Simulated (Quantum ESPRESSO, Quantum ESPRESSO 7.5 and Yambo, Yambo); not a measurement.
# How the form of the self-energy moves the gap of CF (chair-type functionalised monolayer)

How much does the gap of CF (chair-type functionalised monolayer) depend on the approximation to the self-energy?

Program: Quantum ESPRESSO 7.5 and Yambo 5.3.0. Level of theory: PBE and many-body steps on it, plane waves. Results are calculated unless marked as measured.

**Experimental background.**

- Gap 3 eV: optical gap from absorption onset; lower bound for the real band gap; optical absorption spectroscopy; monolayer (highly fluorinated graphene on quartz, XeF2 at 70 C) (“Fluorographene: Two Dimensional Counterpart of Teflon”, 2010, arxiv:1006.3016).

## 1. Set-up

The cell holds 4 atoms: 2 C and 2 F. Its edges and angles: a = 2.606 Å, b = 2.606 Å, c = 15.000 Å, α = 90.0°, β = 90.0°, γ = 120.0°. Vacuum lies along c.

The structure was relaxed with PBE. The runs that relaxed it are not among those shown.

## 2. Empty states on the mesh, 9×9×1 mesh, 128 bands

This step: Quantum ESPRESSO 7.5; DFT, PBE, plane waves, norm-conserving pseudopotentials.

The sums over transitions need many empty states on a uniform mesh; this step solves for them.

pw.in reads:

```
&control
  calculation = 'nscf'
  prefix = 'x'
  outdir = 'o'
  pseudo_dir = 'pseudo'
/
&system
  ibrav = 0
  nat = 4
  ntyp = 2
  ecutwfc = 74.0
  nbnd = 128
  force_symmorphic = .true.
/
&electrons
  conv_thr = 1e-9
  electron_maxstep = 80
  diago_full_acc = .true.
  diago_thr_init = 5e-6
/
ATOMIC_SPECIES
  C 12.011 C.upf
  F 18.998 F.upf
CELL_PARAMETERS angstrom
  2.6063234569 -0.0000000002 0.0000000000
  -1.3031617282 2.2571423242 0.0000000000
  0.0000000000 0.0000000000 15.0000000000
ATOMIC_POSITIONS crystal
  C 0.3333333333 0.6666666667 0.5163895767
  C 0.6666666667 0.3333333333 0.4836104233
  F 0.3333333333 0.6666666667 0.6078486661
  F 0.6666666667 0.3333333333 0.3921513339
K_POINTS automatic
  9 9 1 0 0 0
```

Launch:

```
$ OMP_NUM_THREADS=1 mpirun -n 4 pw.x -nk 4 -in pw.in > pw.out
```

The program printed:

```text
Program PWSCF v.7.5 starts

     This program is part of the open-source Quantum ESPRESSO suite
     for quantum simulation of materials; please cite
         "P. Giannozzi et al., J. Phys.:Condens. Matter 21 395502 (2009);
         "P. Giannozzi et al., J. Phys.:Condens. Matter 29 465901 (2017);
         "P. Giannozzi et al., J. Chem. Phys. 152 154105 (2020);
     in publications or presentations arising from this work. More details at

     Atomic positions and unit cell read from directory:
     o/x.save/

     Message from routine setup:
[...]
k = 0.0000 0.2566 0.0000 (  6400 PWs)   bands (ev):

[...]
[... 4 further rows ...]
    62.5071  62.6569  63.6038  64.0213  64.2170  65.0935  65.3724  65.9436
    66.4897  66.7125  66.9255  68.0569  68.1833  68.6449  69.0780  69.0809

          k = 0.0000 0.3849 0.0000 (  6394 PWs)   bands (ev):

     [... further k-points ...]

     highest occupied, lowest unoccupied level (ev):    -2.8990    0.3004

     XML data file, pseudopotentials, collected wavefunctions

=------------------------------------------------------------------------------=
   JOB DONE.
=------------------------------------------------------------------------------=
```

Run time: 21 s. Hardware: 4 MPI ranks of Arm Neoverse V1, shared host; peak memory 0.49 GiB.

Numbers from this step:

| Property | Result |
| --- | --- |
| gap | 3.199 eV |
| k of the valence top | 0, 0, 0 |
| k of the conduction bottom | 0, 0, 0 |
| least direct gap | 3.199 eV |
| k points computed | 12 |
| lowest point of the top converged band, above the valence top | 70.2707 eV |

On this mesh the gap is 3.199 eV.

The density comes from a self-consistent run that is not shown.

## 3. Conversion and set-up

This step: Yambo 5.3.0; conversion and set-up on PBE, plane waves, norm-conserving pseudopotentials.

The states are converted to the many-body program's format and the q mesh is built.

Launch:

```
$ (cd o/x.save; p2y > p2y.log; mv SAVE ../..); yambo > setup.log
```

The program printed:

```text
 Yambo, version 5.3.0

 [02] CORE Variables Setup
 =========================

  [02.01] Unit cells
  ==================

  Cell kind             :  HCP
  Atoms in the cell     :  C  F
  number of C  atoms    :  2
  number of F  atoms    :  2

  List of atomic masses
  Mass of C     :  12.01100
  Mass of F     :  18.99800

  List of atomic coordinates    : [cc]
  C1       :  0.68692E-10   2.8436       14.638      order 1
  C2       :   2.46262   1.42179  13.70837  order 2
  F1       :  0.68692E-10   2.8436       17.230      order 3
[...]
K/Q-points units:
 rlu = crystal or reduced units; cc = cartesian coordinates; iku = interal k-units

 Q [ 1]         [rlu]:  0.000000  0.000000  0.000000
 Q [ 2]         [rlu]: -0.45175E-17  0.11111       0.0000
 Q [ 3]         [rlu]: -0.90350E-17  0.22222       0.0000
[...]
Q [ 8]         [rlu]:  0.111111  0.333333  0.000000
 Q [ 9]         [rlu]:  0.111111  0.444444  0.000000
 Q [10]         [rlu]:  0.222222  0.222222  0.000000
 Q [11]         [rlu]:  0.222222  0.333333  0.000000
 Q [12]         [rlu]:  0.333333  0.333333  0.000000

  [03.01] X indexes
  =================

   [03.01.01] Sigma indexes
   ========================

 [06] Game Over & Game summary
```

## 4. G0W0, Godby-Needs plasmon pole

Now the one-shot GW correction: screening in the RPA, then the self-energy of the levels asked for.

This step: G0W0 on PBE, plane waves, norm-conserving pseudopotentials.

gw2.in reads:

```
HF_and_locXC
gw0
dyson
ppa
em1d
rim_cut
rim_w
RandQpts= 3000000
RandGvec= 100 RL
CUTGeo= "slab z"
RandGvecW= 9 RL
EXXRLvcs= 74 Ry
VXCRLvcs= 296 Ry
Chimod= "HARTREE"
% BndsRnXp
 1 | 65 |
%
NGsBlkXp= 9.5 Ry
% LongDrXp
 1 | 1 | 0 |
%
% GbndRnge
 1 | 65 |
%
DysSolver= "n"
ExtendOut
PPAPntXp= 27.21138 eV
% QPkrange
 1 | 1 | 10 | 13 |
%
```

Launch:

```
$ OMP_NUM_THREADS=1 mpirun -n 4 yambo -F gw2.in -J gw2 -C gw2 > gw2.log
```

The program printed:

```text
 Yambo, version 5.3.0

 [02] CORE Variables Setup
 =========================

  [... cell, symmetries and grids as in the set-up ...]

  [02.05] Energies & Occupations
  ==============================

  [X] === General ===
  [X] Electronic Temperature                        :  0.000000  0.000000 [eV K]
  [X] Bosonic    Temperature                        :  0.000000  0.000000 [eV K]
  [X] Finite Temperature mode                       : no
  [X] El. density                                   :  0.24931E+24 [cm-3]
  [X] Fermi Level                                   : -2.898976 [eV]

  [X] === Gaps and Widths ===
  [X] Conduction Band Min                           :  3.199348 [eV]
  [X] Valence Band Max                              :  0.000000 [eV]
  [X] Filled Bands                                  :  11
  [X] Empty Bands                                   :   12  128
  [X] Direct Gap                                    :  3.199348 [eV]
  [X] Direct Gap localized at k                     :  1
  [X] Indirect Gap                                  :  3.199348 [eV]
  [X] Indirect Gap between kpts                     :  1  1
  [X] Last valence band width                       :  2.952157 [eV]
  [X] 1st conduction band width                     :  5.716016 [eV]

 [03] Transferred momenta grid and indexing
 ==========================================

 IBZ Q-points                                      :  12
 BZ  Q-points                                      :   81

 K/Q-points units:
 rlu = crystal or reduced units; cc = cartesian coordinates; iku = interal k-units

 Q [ 1]         [rlu]:  0.000000  0.000000  0.000000
 Q [ 2]         [rlu]: -0.45175E-17  0.11111       0.0000
 Q [ 3]         [rlu]: -0.90350E-17  0.22222       0.0000
 Q [ 4]         [rlu]: -0.13553E-16  0.33333       0.0000
 Q [ 5]         [rlu]: -0.18070E-16  0.44444       0.0000
 Q [ 6]         [rlu]:  0.111111  0.111111  0.000000
 Q [ 7]         [rlu]:  0.111111  0.222222  0.000000
 Q [ 8]         [rlu]:  0.111111  0.333333  0.000000
 Q [ 9]         [rlu]:  0.111111  0.444444  0.000000
 Q [10]         [rlu]:  0.222222  0.222222  0.000000
 Q [11]         [rlu]:  0.222222  0.333333  0.000000
 Q [12]         [rlu]:  0.333333  0.333333  0.000000

 [04] Coloumb potential Random Integration (RIM)
 ===============================================

 Performing RIM of v_slab

  [04.01] RIM initialization
  ==========================

  * Diagonal components only detected *

  8 x (sBL volume)        :  0.041140 [a.u.]
  sBZ random points       :  3000000
  Points outside the sBZ  :  24000829
  RL volume               :  0.416547 [a.u.]
  Integrated volume       :  0.416533 [a.u.]

  [04.02] RIM integrals
  =====================

  Gamma point sphere radius             :  0.038431 [a.u.]
  Points outside the sphere             :  2398884
  [Int_sBZ(q=0) 1/q^2]*(Vol_sBZ)^(-1/3) =:  7.480254
                                 should be <:  7.795600

  Summary of Coulomb integrals for non-metallic bands |Q|[au] RIM/Bare

  Q [1] 0.100000E-4 0.959548 * Q [2] 0.163674 0.994312
  Q [6] 0.283492 1.023673 * Q [3] 0.327348 1.022967
  Q [7] 0.433041 1.017542 * Q [4] 0.491022 1.014511
  Q [10] 0.566983 1.011364 * Q [8] 0.590135 1.010547
  Q [5] 0.654696 1.008651 * Q [11] 0.713438 1.007339
  Q [9] 0.750048 1.006637 * Q [12] 0.850475 1.005177
  Non-periodic chartesian directions : none
  Optical renormalization            :  28.34589 [au]
  Polarizability dimension           : length

 [05] Coloumb potential CutOffslab
 =================================

 Cut directionsZ
 Slab Cutoff:Z
 Symmetry test passed : yes

 [WARNING] [Xp] User bands 1-65 break level degeneracy

 [06] Dipoles
 ============

  [06.01] Setup: observables and procedures
  =========================================

 [07] Dynamic Dielectric Matrix (PPA)
 ====================================

 [WR./gw2//ndb.pp]---------------------------------------------------------------
  Brillouin Zone Q/K grids (IBZ/BZ)                :   12   81   12   81
[...]
X band range                                     :    1   65
  X e/h energy range                               : -1.000000 -1.000000 [eV]
  X Time ordering                                  : R
  X Hxc Kernel                                     : HARTREE
  X Drude frequency                                :  0.000000  0.000000
  X poles                                          :  100.0000 [o/o]
  RL vectors in the sum                            :   8359
  [r,Vnl] included                                 : yes
  Field direction                                  :  0.707107E-5  0.707107E-5   0.00000
  BZ energy Double Grid                            : no
  BZ energy DbGd points                            : 0
  BZ Q point size factor                           : -1.000000
  X Optical Averaged directions                    : none

 [08] Local Exchange-Correlation + Non-Local Fock
 ================================================

 [VXC] Plane waves :   51425
 [EXS] Plane waves :   6461

 QP @ state[ 1 ] K range:  1  1
 QP @ state[ 1 ] b range:  10  13

 [xc] Functional : Perdew, Burke & Ernzerhof(X)+Perdew, Burke & Ernzerhof(C)
 [xc] LIBXC used to calculate xc functional
  PP Number of Atomic Species                      :  2
  NLCC RL compoments                               :   51425
  PP Number of Atomic Species                      :  2
  NLCC RL compoments                               :   51425

 [xc] E_xc :  -12.71787 [Ha]
      E_xc :  -25.43575 [Ry]

  Local XC kind (lXC) : Perdew, Burke & Ernzerhof(X)+Perdew, Burke & Ernzerhof(C)
  Non-Local XC kind (nlXC) : Hartree-Fock

  Corrections @ K [1] :  [eV]
 <10|nlXC|10> = -24.46793  0.11174E-16 <10|lXC|10> = -20.06072 -0.18882E-15
 <11|nlXC|11> = -24.46793  0.53866E-17 <11|lXC|11> = -20.06072 -0.18882E-15
 <12|nlXC|12> = -10.10478  0.19033E-17 <12|lXC|12> = -15.65925 -0.94408E-16
 <13|nlXC|13> = -0.649600 -0.32255E-19 <13|lXC|13> = -1.860418  0.000000

 [09] Dyson equation: Newton solver
 ==================================

  [09.01] RIM-W interpolation
  ===========================

  [WARNING] RIM-W works only for 2D semiconductors with slab cutoff
  Found compatible q grid: 2D
  q_min[ 1 ]:  0.11111      0.38563E-11   0.0000     [rlu]
   0.111111  0.055556  0.000000 [iku]
  q_min[ 2 ]:  0.87303E-11  0.11111       0.0000     [rlu]
   0.18576E-10  0.11111       0.0000     [iku]
  G-vectors :   9
  G-vectors loaded:   63
  Number of interpolated frequencies:  2

  Evaluating coefficients q = 0
  Evaluating coefficients q = 0

  [09.02] RIM-W integrals
  =======================

  8 x (sBL volume)        :  0.041140 [a.u.]
  sBZ random points       :  3000000
  Points outside the sBZ  :  24000829
  RL volume               :  0.416547 [a.u.]
  Integrated volume       :  0.416533 [a.u.]

  [09.03] RIM integrals
  =====================

  Comparison between head Wc = W - v averages: < Wc > [au] RIM-W/RIM

   < -Wc [Q = 1] > 0.125007E-1 0.688351E-5 * < -Wc [Q = 2] > 0.003039 0.002921
   < -Wc [Q = 3] > 0.619641E-3 0.609475E-3 * < -Wc [Q = 4] > 0.223720E-3 0.221574E-3
   < -Wc [Q = 5] > 0.105433E-3 0.104812E-3 * < -Wc [Q = 6] > 0.881265E-3 0.864571E-3
   < -Wc [Q = 7] > 0.309943E-3 0.306789E-3 * < -Wc [Q = 8] > 0.139833E-3 0.139004E-3
   < -Wc [Q = 9] > 0.734583E-4 0.732059E-4 * < -Wc [Q = 10] > 0.156402E-3 0.155549E-3
   < -Wc [Q = 11] > 0.852941E-4 0.850380E-4 * < -Wc [Q = 12] > 0.526494E-4 0.525721E-4

  Comparison between head Wc = W - v averages: < Wc > [au] RIM-W/RIM

   < -Wc [G = 1,G`=0] > 0.125007E-1 0.688351E-5 * < -Wc [G = 2,G`=0] >-0.001228 0.000000
   < -Wc [G = 3,G`=0] >-0.001228 0.000000 * < -Wc [G = 4,G`=0] > 0.544771E-4  0.00000
   < -Wc [G = 5,G`=0] > 0.544801E-4  0.00000 * < -Wc [G = 6,G`=0] > 0.124066E-4  0.00000
   < -Wc [G = 7,G`=0] > 0.124031E-4  0.00000 * < -Wc [G = 8,G`=0] >-0.437009E-5  0.00000
   < -Wc [G = 9,G`=0] >-0.436981E-5  0.00000

 [10] G0W0 (W PPA)
 =================

 [  GW  ] Bands range     :    1   65
 [GW/PPA] G damping       :  0.100000 [eV]

 QP @ state[ 1 ] K range:  1  1
 QP @ state[ 1 ] b range:  10  13

  Sc/G bands                                       :    1   65
  Sc/G damping                                     :  0.100000 ev
  Sc bands terminator                              : no
  Sx RL components                                 :   6461

  QP @ state[ 1 ] K range                          :  1  1
  QP @ state[ 1 ] b range                          :  10  13
  GF energies kind                                 : Perdew, Burke & Ernzerhof(X)+Perdew, Burke & Ernzerhof(C)
  GF WF`s kind                                     : Perdew, Burke & Ernzerhof(X)+Perdew, Burke & Ernzerhof(C)
  Xs energies kind                                 : Perdew, Burke & Ernzerhof(X)+Perdew, Burke & Ernzerhof(C)
  Xs WF`s kind                                     : Perdew, Burke & Ernzerhof(X)+Perdew, Burke & Ernzerhof(C)

 [14] Game Over & Game summary
```

Numbers from this step:

| Item | Value |
| --- | --- |
| G0W0 gap on the points computed | 6.942 eV |
| starting gap on the mesh | 3.199 eV |
| k of the valence top | 0, 0, 0 |
| k of the conduction bottom | 0, 0, 0 |
| least direct G0W0 gap on the computed points | 6.942 eV |
| Z at the valence top | 0.8389 |
| Z at the conduction bottom | 0.8594 |

The gap on the mesh goes from 3.20 eV to 6.94 eV, a correction of +3.74 eV.

(Continued in part 2 of 2.)

[Paths, hosts, dates, memory and timing lines, banners, echoed tables and standing remarks are left out of the program output.]

[Logs are printed without paths, hosts, clocks, repeated set-up lines and the standing remarks that a program may print on its own settings, such as how far it seeks lower states.]

[Runs of the session that timed out or met a known fault of the program may be left out.]

[Hosts, paths, dates, database ids (printed as entryN), source tags and the programs' standing remarks are cut or masked in the printed files.]
